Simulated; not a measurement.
# Ga_Al in AlN (F-43m), charge 0, part 2 of 2

One charge state (0) of a substitutional impurity in AlN (F-43m), run in a cell of 54 host atoms with 1 Al taken out and 1 Ga put in.

Plane-wave PAW DFT, r2SCAN; relaxation and single points of a defect supercell.

So far: The starting structure; Geometry, r2SCAN.

**3. Single point on the relaxed structure**

Level of this step: plane-wave PAW DFT, r2SCAN; single point of a neutral defect supercell on the structure relaxed with r2SCAN; PAW set soft_1.

Defect states can disperse in a cell of this size, so the energy is taken again at a 2×2×2 shifted mesh, on the relaxed structure. This run also reports how far each state near the gap is spread.

The sampling is now a 2×2×2 shifted mesh.

Input file q0.point/input.yaml:

```yaml
crystal:
  checkpoint: "../q0.relax.run"
  host: checkpoint
basis:
  ecutwfc: 500
  xc_grid: 2
hamiltonian:
  xc: r2scan
  pseudopotentials: { kind: paw, paw: { folder: soft_1 } }
kpoints:
  mp_grid: { grid: [2, 2, 2], shift: [0.5, 0.5, 0.5] }
scf:
  occupations: { method: fermi_dirac, width: 0.01 }
  max_iter: 60
output:
  forces: true
  eigenvalues: true
  charged_corrections:
    epsilon: 4.64
    static_epsilon: 8.51
    defect_position: [0.333333, 0.666667, 0.666667]
  eigenstates: { localisation: true }
  populations: true
  band_densities: [{ bands: [v1, v1] }, { bands: [c1, c1] }]
  write_density: true
  write_potential: true
  volumetric_format: npy
  elf: true
checkpoint:
  read: "../q0.relax.run"
  write: "../q0.point.run"
  compress: false
  write_wavefunctions: false
  write_every: 100000
```

Run with:

```
$ dft run input.yaml --threads 4 --pin off --max-ram 7536MiB --backend cpu --events-out ev --progress --plain --runs-dir out
```

Numbers of over 12 decimals in the logs are rounded to 6 here.

The log of the run:

```text
[...]
crystal.checkpoint: the structure is that of <dir>, a `relax` run, at its step 5: its result, under r2scan at a charge of 0 e; 54 atoms read, 0 with a starting moment; crystal.structure_sha256 for this input is
[...]
Crystal: 54 atoms, lattice volume = 563.102 Å³
Basis set: ecut = 500 eV, 14331 PW (Γ), exchange–correlation on 144×144×144 points (8 copies of the dense FFT grid, shifted against one another)
Bands: 167, of which v1, the nominal top of the filled ones, is band 113 counted from 1 (112 counted from 0)
Symmetry: 1 space group operations
[...]
k-points: 4 of 8 (time reversal used)
[...]
Stability of the state it starts from, as read at its close in the unpolarized treatment: not read negative (Ritz values of 1 − χ₀K, real part plus size of imaginary part, from 1.0 to 1.4, by its mixing steps under no symmetry)
[...]
SCF iter   7: F=-28315.757195 eV  HF=-28315.757195 eV  |F-HF|=1.70e-8  |Δ(HF+E_count)|=   9.31e-9  Δρ=2.64e-6  dr2=3.11e-8  dr2_τ=4.47e-9  ethr=4.42e-11  ⟨swp⟩=17.8  Hψ=4304  notcnv=0
SCF 1 converged in 7 iterations: F = -28315.757195 eV  dr2 = 3.11e-8
[...]
SCF converged after 7 iterations
Free energy (F): -28315.757195 eV
[...]
Internal energy: -28315.757195 eV  (E = F + TS)
E sigma→0 (E₀):  -28315.757195 eV
Fermi energy:    8.988026 eV
[...]
--- Forces (eV/Å), atoms counted from 1 ---
  atom   1  Al     0.03873345     0.04409795     0.03962645
  atom   2  N     -0.03640168    -0.04320801    -0.04329367
  [... 15 atoms left out ...]
  atom  18  N     -0.01131997    -0.01930216    -0.01989381
  [... 2 atoms left out ...]
  atom  21  Al     0.03958775     0.04895069     0.03260749
  [... 1 atom left out ...]
  atom  23  Al     0.02952647     0.04490537     0.03098782
  [... 6 atoms left out ...]
  atom  30  N     -0.02015377    -0.01090075    -0.01831761
  [... 3 atoms left out ...]
  atom  34  N     -0.02005287    -0.02359439    -0.00682018
  atom  35  Ga     0.00434047    -0.00533742    -0.00391077
  atom  36  N     -0.05461244    -0.05790786    -0.04812946
  [... 10 atoms left out ...]
  atom  47  Al     0.05143931     0.03331790     0.04097276
  [... 3 atoms left out ...]
  atom  51  Al     0.04545360     0.03923411     0.03877229
  [... 1 atom left out ...]
  atom  53  Al     0.05019258     0.03654492     0.03551016
  [... 1 atom left out ...]
  max |Σ_I F_I| component: 7.51e-3 eV/Å
--- Band table (eV) ---
[...]
[... further k-points left out ...]
--- Löwdin populations: 54 sites ---
  site symbol       q [e]
     0     Al      1.8891
     1      N      6.0463
  [... 15 atoms left out ...]
    17      N      5.9910
  [... 2 atoms left out ...]
    20     Al      1.8851
  [... 1 atom left out ...]
    22     Al      1.8850
  [... 6 atoms left out ...]
    29      N      5.9910
  [... 3 atoms left out ...]
    33      N      5.9909
    34     Ga     12.1952
    35      N      5.9914
  [... 10 atoms left out ...]
    46     Al      1.8852
  [... 3 atoms left out ...]
    50     Al      1.8852
  [... 1 atom left out ...]
    52     Al      1.8850
  [... 1 atom left out ...]
  spilling = 0.007443 (of n_electrons = 226.000000)
--- Band densities, each state counted as filled ---
  window                                       electrons  max residual (eV)  cut levels
  bands: [v1, v1]                               2.000000             1.2e-9           1
  bands: [c1, c1]                               2.000000             1.6e-4           0
```

Elapsed: 37 s, on 4 threads of Arm Neoverse V2, shared host; peak memory 2.6 GiB.

Under r2SCAN at a 2×2×2 shifted mesh the largest force component on this structure is 0.06 eV/Å.

From eigenstates.tsv, first k-point; energies on the run's zero. The participation number counts the atoms that a state is spread over, of 54; bands count from 0.

| spin | band | energy (eV) | occupation | participation | largest share on | share |
| --- | --- | --- | --- | --- | --- | --- |
| both | 107 | 6.466 | 2.00 | 28.9 | N38 | 0.07 |
| both | 108 | 6.466 | 2.00 | 28.9 | N38 | 0.07 |
| both | 109 | 6.566 | 2.00 | 30.5 | N34 | 0.06 |
| both | 110 | 6.566 | 2.00 | 30.3 | N18 | 0.06 |
| both | 111 | 6.804 | 2.00 | 27.8 | N34 | 0.08 |
| both | 112 | 6.805 | 2.00 | 27.7 | N18 | 0.09 |
| both | 113 | 11.913 | 0.00 | 50.4 | Ga35 | 0.03 |
| both | 114 | 11.949 | 0.00 | 50.4 | Al27 | 0.03 |
| both | 115 | 11.950 | 0.00 | 50.4 | Al15 | 0.03 |
| both | 116 | 12.062 | 0.00 | 52.6 | Ga35 | 0.03 |
| both | 117 | 12.717 | 0.00 | 51.2 | Ga35 | 0.03 |

Under r2SCAN at the first k-point of a 2×2×2 shifted mesh, the highest filled state is spread over 28 of 54 atoms, and the lowest empty one, 5.11 eV above it, is spread over 50 of 54 atoms.

Valence electrons by atom (Löwdin), nearest atoms first, with the excess over far atoms of the same element, which can also hold differences between inequivalent host sites (the log counts sites from 0):

| atom | distance from the centre (Å) | electrons | excess |
| --- | --- | --- | --- |
| Ga35 | 0.00 | 12.195 | - |
| N34 | 1.94 | 5.991 | -0.057 |
| N30 | 1.94 | 5.991 | -0.057 |
| N18 | 1.94 | 5.991 | -0.057 |
| N36 | 1.95 | 5.991 | -0.056 |
| Al51 | 3.09 | 1.885 | -0.004 |
| Al53 | 3.09 | 1.885 | -0.004 |
| Al47 | 3.10 | 1.885 | -0.004 |

Smooth density of the highest filled band in the ac plane at fractional y = 0.667, through the centre, with atoms of Al and Ga within 0.45 Å of it.

Values in units of 1e-2 Å⁻³, 13 rows by 16 columns, each cell a mean:
```
0.2 0.1 0.1 0.1 0.0 0.1 0.1 0.1 0.1 0.1 0.1 0.1 0.1 0.1 0.1 0.1
1.0 1.0 0.3 0.1 0.0 0.4 1.1 0.6 0.1 0.0 0.2 0.6 0.5 0.1 0.0 0.2
0.7 2.2 2.0 0.5 0.1 0.2 1.2 2.1 0.9 0.1 0.1 0.6 1.5 0.9 0.2 0.1
0.1 0.6 2.0 1.1 0.6 1.0 0.1 0.9 1.2 0.4 0.0 0.1 0.5 1.1 0.5 0.1
0.0 0.1 0.3 0.4 0.3 2.3 0.7 0.1 0.2 0.2 0.0 0.0 0.0 0.2 0.2 0.0
0.3 0.3 0.1 0.0 0.1 0.4 0.7 0.3 0.0 0.0 0.1 0.4 0.2 0.0 0.0 0.1
0.4 1.0 0.5 0.1 0.1 0.6 2.2 1.9 0.4 0.1 0.1 0.6 1.0 0.4 0.1 0.1
0.1 0.4 1.0 0.5 0.1 0.1 0.7 2.0 1.4 0.3 0.0 0.1 0.7 1.0 0.3 0.0
0.0 0.0 0.2 0.3 0.1 0.0 0.1 0.4 0.8 0.4 0.0 0.0 0.1 0.3 0.3 0.0
0.2 0.1 0.0 0.0 0.0 0.2 0.2 0.1 0.1 0.1 0.2 0.3 0.1 0.0 0.0 0.1
0.5 0.9 0.3 0.1 0.0 0.4 1.1 0.8 0.1 0.0 0.3 1.1 0.9 0.2 0.0 0.1
0.2 0.8 1.1 0.4 0.1 0.1 0.6 1.5 0.7 0.1 0.1 0.4 1.2 1.1 0.3 0.0
0.0 0.1 0.5 0.5 0.1 0.0 0.1 0.4 0.6 0.3 0.0 0.0 0.3 0.9 0.6 0.1
```
Columns run along a (9.3 Å), rows up along c (9.3 Å). Atoms in or near the plane, at fractional coordinates: Al at (0.00, 0.00), Al at (0.00, 0.33), Al at (0.00, 0.67), Al at (0.33, 0.00), Al at (0.33, 0.33), Ga at (0.33, 0.67), Al at (0.67, 0.00), Al at (0.67, 0.33), Al at (0.67, 0.67).

Smooth density of the lowest empty band in the ac plane at fractional y = 0.667, through the centre, with atoms of Al and Ga within 0.45 Å of it.

Ten steps, logarithmic in the rise over the least value, from '0' (0.02 × 1e-2 Å⁻³) to '9' (1.42 × 1e-2 Å⁻³), each cell a mean:
```
14788887514777876325777775
44788888744788888645788887
64578888764578888755678887
65567888765457888765567887
65666677766655777754456777
54565455555664567644444666
33455556764565443335665443
04677777995566663026777751
14788887896677887426888886
54789999765678888646889987
64689999864578888755788888
65468999875467888764678888
65556889865666788765567787
54554578764565677754545677
33455445543555444434555444
03566664004566652025677651
13677887514677776326888876
54688888744778887636888888
74578898864678887755789988
75467898875467887754678888
76556788876456777765567888
65445677765445567655545777
33455544444455544445554444
04677764004666663025666641
```
Columns run along a (9.3 Å), rows up along c (9.3 Å). Atoms in or near the plane, at fractional coordinates: Al at (0.00, 0.00), Al at (0.00, 0.33), Al at (0.00, 0.67), Al at (0.33, 0.00), Al at (0.33, 0.33), Ga at (0.33, 0.67), Al at (0.67, 0.00), Al at (0.67, 0.33), Al at (0.67, 0.67).

Valence density in the ac plane at fractional y = 0.667, through the centre, with atoms of Al and Ga within 0.45 Å of it. It is the smooth field of the valence electrons, not physical close to the nuclei.

Values in e/Å³, 13 rows by 16 columns, each cell a mean:
```
 0  0  0  0  0  0  0  0  0  0  0  0  0  0  0  0
 0  1  0  0  0  0  1  0  0  0  0  0  0  0  0  0
 1  1  1  0  0  0  1  1  0  0  0  1  1  1  0  0
 0  1  1  1  4  9  1  1  1  0  0  0  1  1  0  0
 0  0  0  0  3 21  5  0  0  0  0  0  0  0  0  0
 0  0  0  0  0  1  1  0  0  0  0  0  0  0  0  0
 1  1  1  0  0  0  1  1  0  0  0  1  1  0  0  0
 0  1  1  0  0  0  1  1  1  0  0  1  1  1  0  0
 0  0  0  0  0  0  0  0  0  0  0  0  0  0  0  0
 0  0  0  0  0  0  0  0  0  0  0  0  0  0  0  0
 0  1  0  0  0  0  1  1  0  0  0  1  1  0  0  0
 0  1  1  0  0  0  1  1  1  0  0  1  1  1  0  0
 0  0  1  0  0  0  0  1  1  0  0  0  1  1  0  0
```
Columns run along a (9.3 Å), rows up along c (9.3 Å). Atoms in or near the plane, at fractional coordinates: Al at (0.00, 0.00), Al at (0.00, 0.33), Al at (0.00, 0.67), Al at (0.33, 0.00), Al at (0.33, 0.33), Ga at (0.33, 0.67), Al at (0.67, 0.00), Al at (0.67, 0.33), Al at (0.67, 0.67).

**4. What came out**

* charge: 0
* total moment: none, the run has no spin polarisation
* energy gained in the first finished relaxation of this state as set up: 1.81 eV, from the randomly displaced start
* largest displacement from the ideal sites: 0.06 Å
* neighbours of Ga35: N 1.94, N 1.94, N 1.94, N 1.94, Al 3.09, Al 3.09, Al 3.09, Al 3.10, Al 3.10, Al 3.10, Al 3.10, Al 3.10, Al 3.10, Al 3.10 Å
* move of Ga35 off its site: 0.00 Å
* highest filled state at the first k-point: spread over 28 of 54 atoms
* lowest empty state at the first k-point: 5.11 eV above it, spread over 50 of 54 atoms

In words: At charge 0 the cell relaxes by 1.81 eV from its start (a figure that depends in part on that start) in its first finished relaxation; after the last one (r2SCAN) atoms stand up to 0.06 Å from the ideal sites; at the first k-point the highest filled state is spread over 28 of 54 atoms and the lowest empty one lies 5.11 eV above it. place-levels (r2SCAN) holds charge 0 at 0 μB, and puts (+1/0) at 0.00 eV (with band filling) and (0/−1) at 4.63 eV (with band filling) above the valence top, with a gap of 3.92 eV. The energy fell by 1.806 eV from the randomly displaced start; against the sites as typed, N36 ends farthest off, by 0.06 Å, once the mean shift is taken out. Keep in mind: r2SCAN makes the gap too small and tends to spread out bound carriers.

[Logs are printed without paths, hosts, clocks, repeated set-up lines and the standing remarks that a program may print on its own settings, such as how far it seeks lower states.]

[Hosts, paths, dates, database ids (printed as entryN), source tags and the programs' standing remarks are cut or masked in the printed files.]

[A defect's name tells the site on which it was built; relaxed atoms can leave that site.]

[For some hosts the program warned that the k-mesh of the response run may be too coarse for force constants and the static dielectric constant; such warnings are not shown here.]
